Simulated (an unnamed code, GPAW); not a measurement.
# Cost against accuracy in the optics of Al2SeS (model structure), part 2 of 2

Settings are changed, step by step, from a base run on Al2SeS (model structure). The cell was made here by substitution or stacking, whether or not such a phase is known. The cell is first relaxed with the unnamed code.

GPAW 26.7.0; DFT, revPBE, plane-wave PAW (GPAW data sets), scalar-relativistic, RPA, optical limit.

So far. Step 7 (Fewer bands): The static polarisability goes from 3.18 to 3.15 Å. Step 8 (Tetrahedron sum): The static polarisability goes from 3.18 to 3.24 Å and the strongest peak goes from 6.17 to 6.13 eV.

**9. Local-field cutoff, 130 eV**

The size of the dielectric matrix is changed.

df.py

```python
from gpaw.response.df import DielectricFunction

df = DielectricFunction('full.gpw', frequencies={'type': 'nonlinear', 'domega0': 0.03, 'omega2': 8},
                        ecut=130,
                        eta=0.1,
                        nbands=53,
                        truncation='2D',
                        txt='df.txt')
for direction in ['z']:
    df.get_polarizability(xc='RPA', direction=direction, filename=f'df_{direction}.csv')
```

Run with:

```sh
> OMP_NUM_THREADS=1 python df.py
```

The runs together. The Im polarisability per area by photon energy; read off at these points:

```
photon energy (eV)  base run (Å)  local-field cutoff, 130 eV (Å)
              0.00             0                               0
              0.50        3.0e-4                          3.0e-4
              1.00        6.1e-4                          6.1e-4
              1.50        9.6e-4                          9.6e-4
              2.00       0.00139                         0.00138
              2.50       0.00203                         0.00202
              3.00       0.00445                         0.00443
              3.50        0.0114                          0.0113
              4.00        0.0209                          0.0207
              4.50        0.0334                          0.0332
              5.00        0.0240                          0.0239
              5.50        0.0385                          0.0385
              6.00         0.120                           0.120
              6.50        0.0906                          0.0903
              7.00        0.0787                          0.0780
              7.50        0.0941                          0.0942
              8.00         0.124                           0.125
              8.50         0.136                           0.136
              9.00         0.230                           0.230
              9.50         0.292                           0.292
              9.82         0.411                           0.412
             10.00         0.345                           0.345
             10.50         0.293                           0.292
             11.00         0.352                           0.351
             11.50         0.382                           0.382
             12.00         0.494                           0.494
             12.50         0.607                           0.608
             13.00         0.754                           0.754
             13.17         0.837                           0.837
             13.50         0.723                           0.723
             14.00         0.680                           0.681
             14.50         0.779                           0.778
             15.00         0.880                           0.879
             15.50         0.878                           0.877
             16.00          1.08                            1.08
             16.50         0.989                           0.987
             17.00          1.09                            1.09
             17.50         0.982                           0.982
```

The most distinct maxima of the Im polarisability per area (base run) lie at 9.82, 13.17 and 16.96 eV, the highest at 17.0 eV. 

**10. Coarser mesh, 12×12×1**

A change of the response mesh tests the sum over the zone.

This step: DFT, revPBE, plane-wave PAW (GPAW data sets), scalar-relativistic, bands at fixed density (GPAW 26.7.0).

nscf.py

```python
from ase.dft.bandgap import bandgap
from gpaw import GPAW, FermiDirac

calc = GPAW('gs.gpw').fixed_density(kpts={'size': (12, 12, 1), 'gamma': True}, nbands=59, convergence={'bands': 53},
                                    occupations=FermiDirac(0.001), txt='nscf.txt')
print('gap (eV)', bandgap(calc, output=None)[0])
print('direct gap (eV)', bandgap(calc, direct=True, output=None)[0])
print('top band over the Fermi level (eV)', min(calc.get_eigenvalues(kpt=k)[52] for k in range(len(calc.get_ibz_k_points()))) - calc.get_fermi_level())
calc.write('full.gpw', mode='all')
```

Run with:

```sh
> OMP_NUM_THREADS=1 python nscf.py
```

This step gave:

| Quantity | Value |
| --- | --- |
| gap on the k-mesh | 2.063 eV |
| direct gap on the mesh | 2.728 eV |

**11. Dielectric function on the coarser mesh, 12×12×1**

The spectrum is a sum over the zone, so the mesh is the first thing to converge.

This step: DFT, revPBE, plane-wave PAW (GPAW data sets), scalar-relativistic, RPA, optical limit (GPAW 26.7.0).

df.py

```python
from gpaw.response.df import DielectricFunction

df = DielectricFunction('full.gpw', frequencies={'type': 'nonlinear', 'domega0': 0.03, 'omega2': 8},
                        ecut=80,
                        eta=0.1,
                        nbands=53,
                        truncation='2D',
                        txt='df.txt')
for direction in ['x']:
    df.get_polarizability(xc='RPA', direction=direction, filename=f'df_{direction}.csv')
```

Run with:

```sh
> OMP_NUM_THREADS=1 python df.py
```

This step gave:

- static polarisability along x: 3.184 Å

The sum runs over mesh points 0.16 Å⁻¹ apart with no interpolation, so peaks are partly noise of the mesh and static values carry its error.

The absorbance of the free sheet has structure finer than the step of the table below, so its rows give means over 0.5 eV, whole bins alone (the curve runs from 0 to 17.6 eV). Peaks (eV: height): base run 3.22: 8.43, 5.12: 20.3, 6.18: 21.2; dielectric function on the coarser mesh, 12×12×1 3.22: 9.22, 5.61: 20.8, 5.97: 20.2, 8.21: 13.5, 10.52: 9.72.

The runs together. Absorbance of the free sheet against photon energy; means over each step:

```
photon energy (eV)  base run (%)  dielectric function on the coarser mesh, 12×12×1 (%)
               0.5       0.00471                                               0.00472
               1.0        0.0197                                                0.0198
               1.5        0.0539                                                0.0541
               2.0         0.142                                                 0.142
               2.5         0.706                                                 0.714
               3.0          4.94                                                  5.05
               3.5          4.70                                                  4.64
               4.0          4.10                                                  4.02
               4.5          7.94                                                  8.01
               5.0          17.9                                                  16.9
               5.5          16.8                                                  18.2
               6.0          19.5                                                  18.8
               6.5          17.2                                                  17.9
               7.0          14.5                                                  14.6
               7.5          13.8                                                  12.4
               8.0          11.3                                                  11.9
               8.5          9.88                                                  10.3
               9.0          8.72                                                  8.73
               9.5          7.16                                                  6.83
              10.0          7.74                                                  7.33
              10.5          7.59                                                  8.40
              11.0          5.78                                                  5.32
              11.5          5.03                                                  5.12
              12.0          4.58                                                  4.47
              12.5          4.15                                                  4.25
              13.0          3.58                                                  3.79
              13.5          3.79                                                  3.45
              14.0          3.64                                                  3.65
              14.5          3.34                                                  3.48
              15.0          2.92                                                  2.95
              15.5          2.64                                                  2.59
              16.0          2.51                                                  2.51
              16.5          2.47                                                  2.46
              17.0          2.47                                                  2.45
```

The static polarisability stays at 3.18 Å.

**12. The ladder**

Missteps, static runs and runs along another axis are left out of this table.

The series side by side:

```
no.                                                                 run  static polarisability along x (Å)
  1                                            dielectric function, RPA                              3.182
  2                                                    scissors of 1 eV                              2.711
  3                                                         fewer bands                              3.145
  4                                                     tetrahedron sum                              3.244
  5  dielectric function on the coarser mesh, 12×12×1 (k not converged)                              3.184
```

**13. Summary of results**

```json
{"static polarisability along x": "3.18 Å", "strongest absorbance peak": "6.17 eV", "peak absorbance": "21.2 %"}
```

In words: The static polarisability moves most in “scissors of 1 eV” (-15 %), “tetrahedron sum” (+2 %) and “fewer bands” (-1 %). It changes by under 1 % in “dielectric function on the coarser mesh, 12×12×1”. In the base run the highest peak of the absorbance is 21.2 % of normally incident light, at 6.17 eV (E ∥ x, up to 18 eV). Across the runs of step 12 the static polarisability along x runs from 2.71 Å (scissors of 1 eV) to 3.24 Å (tetrahedron sum). Excitons and phonon-assisted transitions are missing; revPBE gaps are as a rule too small, which pulls the onset down and the polarisability up. The sum runs over mesh points, so small or evenly spaced maxima can still be ripples of the mesh. The curves end at 18 eV, about where the summed bands run out. GPAW gives the polarisability directly, with the Coulomb interaction cut off across the sheet.

[Machine, clock and banner lines and Python warnings are left out of the logs.]

[Logs are printed without paths, hosts, clocks, repeated set-up lines and the standing remarks that a program may print on its own settings, such as how far it seeks lower states.]

[Hosts, paths, dates, database ids (printed as entryN), source tags and the programs' standing remarks are cut or masked in the printed files.]
